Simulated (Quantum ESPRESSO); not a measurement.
# MgO (Periclase): electronic free energy of the static lattice less the lowest against volume, fitted and tested on a withheld row

The database entry behind the starting cell differs from later determinations by our own check (about 0.1 % long), so it need not match the best structure at ambient conditions.

System: MgO (Periclase), 1 Mg and 1 O in the cell, space group Fm-3m. From the study “MgO (Periclase): the optical phonon under strain”.

Method: DFT LDA, scalar-relativistic, plane waves, PseudoDojo norm-conserving pseudopotentials (Quantum ESPRESSO 7.5). Settings shared by all rows: cutoff 92 Ry, 12×12×12 k-mesh, fixed occupations, SCF threshold 1.00e-12 Ry.

Each row is one run; the cell is scaled evenly and the fractional positions agree within 0.0002.

The table, with one value held back (times on 4 MPI ranks of Intel Xeon Platinum 8259CL at 2.50GHz (Skylake/Cascade Lake), shared host):

```
volume (Å³/atom)  electronic free energy of the static lattice less the lowest (meV/atom)   time
          8.4609                                                                    19.38   10 s
          8.7309                                                                        ?  7.8 s
           9.001                                                                     0.00  7.7 s
           9.271                                                                     4.13    9 s
           9.541                                                                    15.74  8.3 s
```

Fit the rows given and predict the electronic free energy of the static lattice less the lowest at volume = 8.7309 Å³/atom.

**Law.** Energy against volume follows the Birch–Murnaghan form, which is a polynomial in the Eulerian strain: second order (which fixes B′ at 4), a parabola in t = (V/9.001)^(−2/3) − 1. In symbols, E = c0 + c1 t + c2 t², with electronic free energy of the static lattice less the lowest in meV/atom.

**Fit.** Least squares on 4 rows gives c0 = 0.0072872, c1 = 1.5723 and c2 = 10883.8.

```
volume (Å³/atom)          t  computed     fit  computed − fit
          8.4609   0.042116     19.38  19.379           0.001
           9.001          0      0.00   0.007          -0.007
           9.271  -0.019511      4.13   4.120           0.010
           9.541  -0.038097     15.74  15.744          -0.004
```

The slope vanishes at t = -7.22e-5, so the minimum lies at V = 9.001 × (1 + t)^(−3/2) = 9.002 Å³/atom. There B = V d²E/dV² = (4/9)(1 + t)² (d²E/dt²) / V = 172 GPa.

**Prediction.** At volume = 8.7309 Å³/atom, t = 0.020519, so the law predicts 4.622 meV/atom. The computed value is 4.60 meV/atom, 0.022 below the prediction. The row lies between fitted rows, so this is an interpolation.

[Host names and launcher messages were left out of these logs when they were recorded.]

[Logs are printed without paths, hosts, clocks, repeated set-up lines and the standing remarks that a program may print on its own settings, such as how far it seeks lower states.]

[Hosts, paths, dates, database ids (printed as entryN), source tags and the programs' standing remarks are cut or masked in the printed files.]
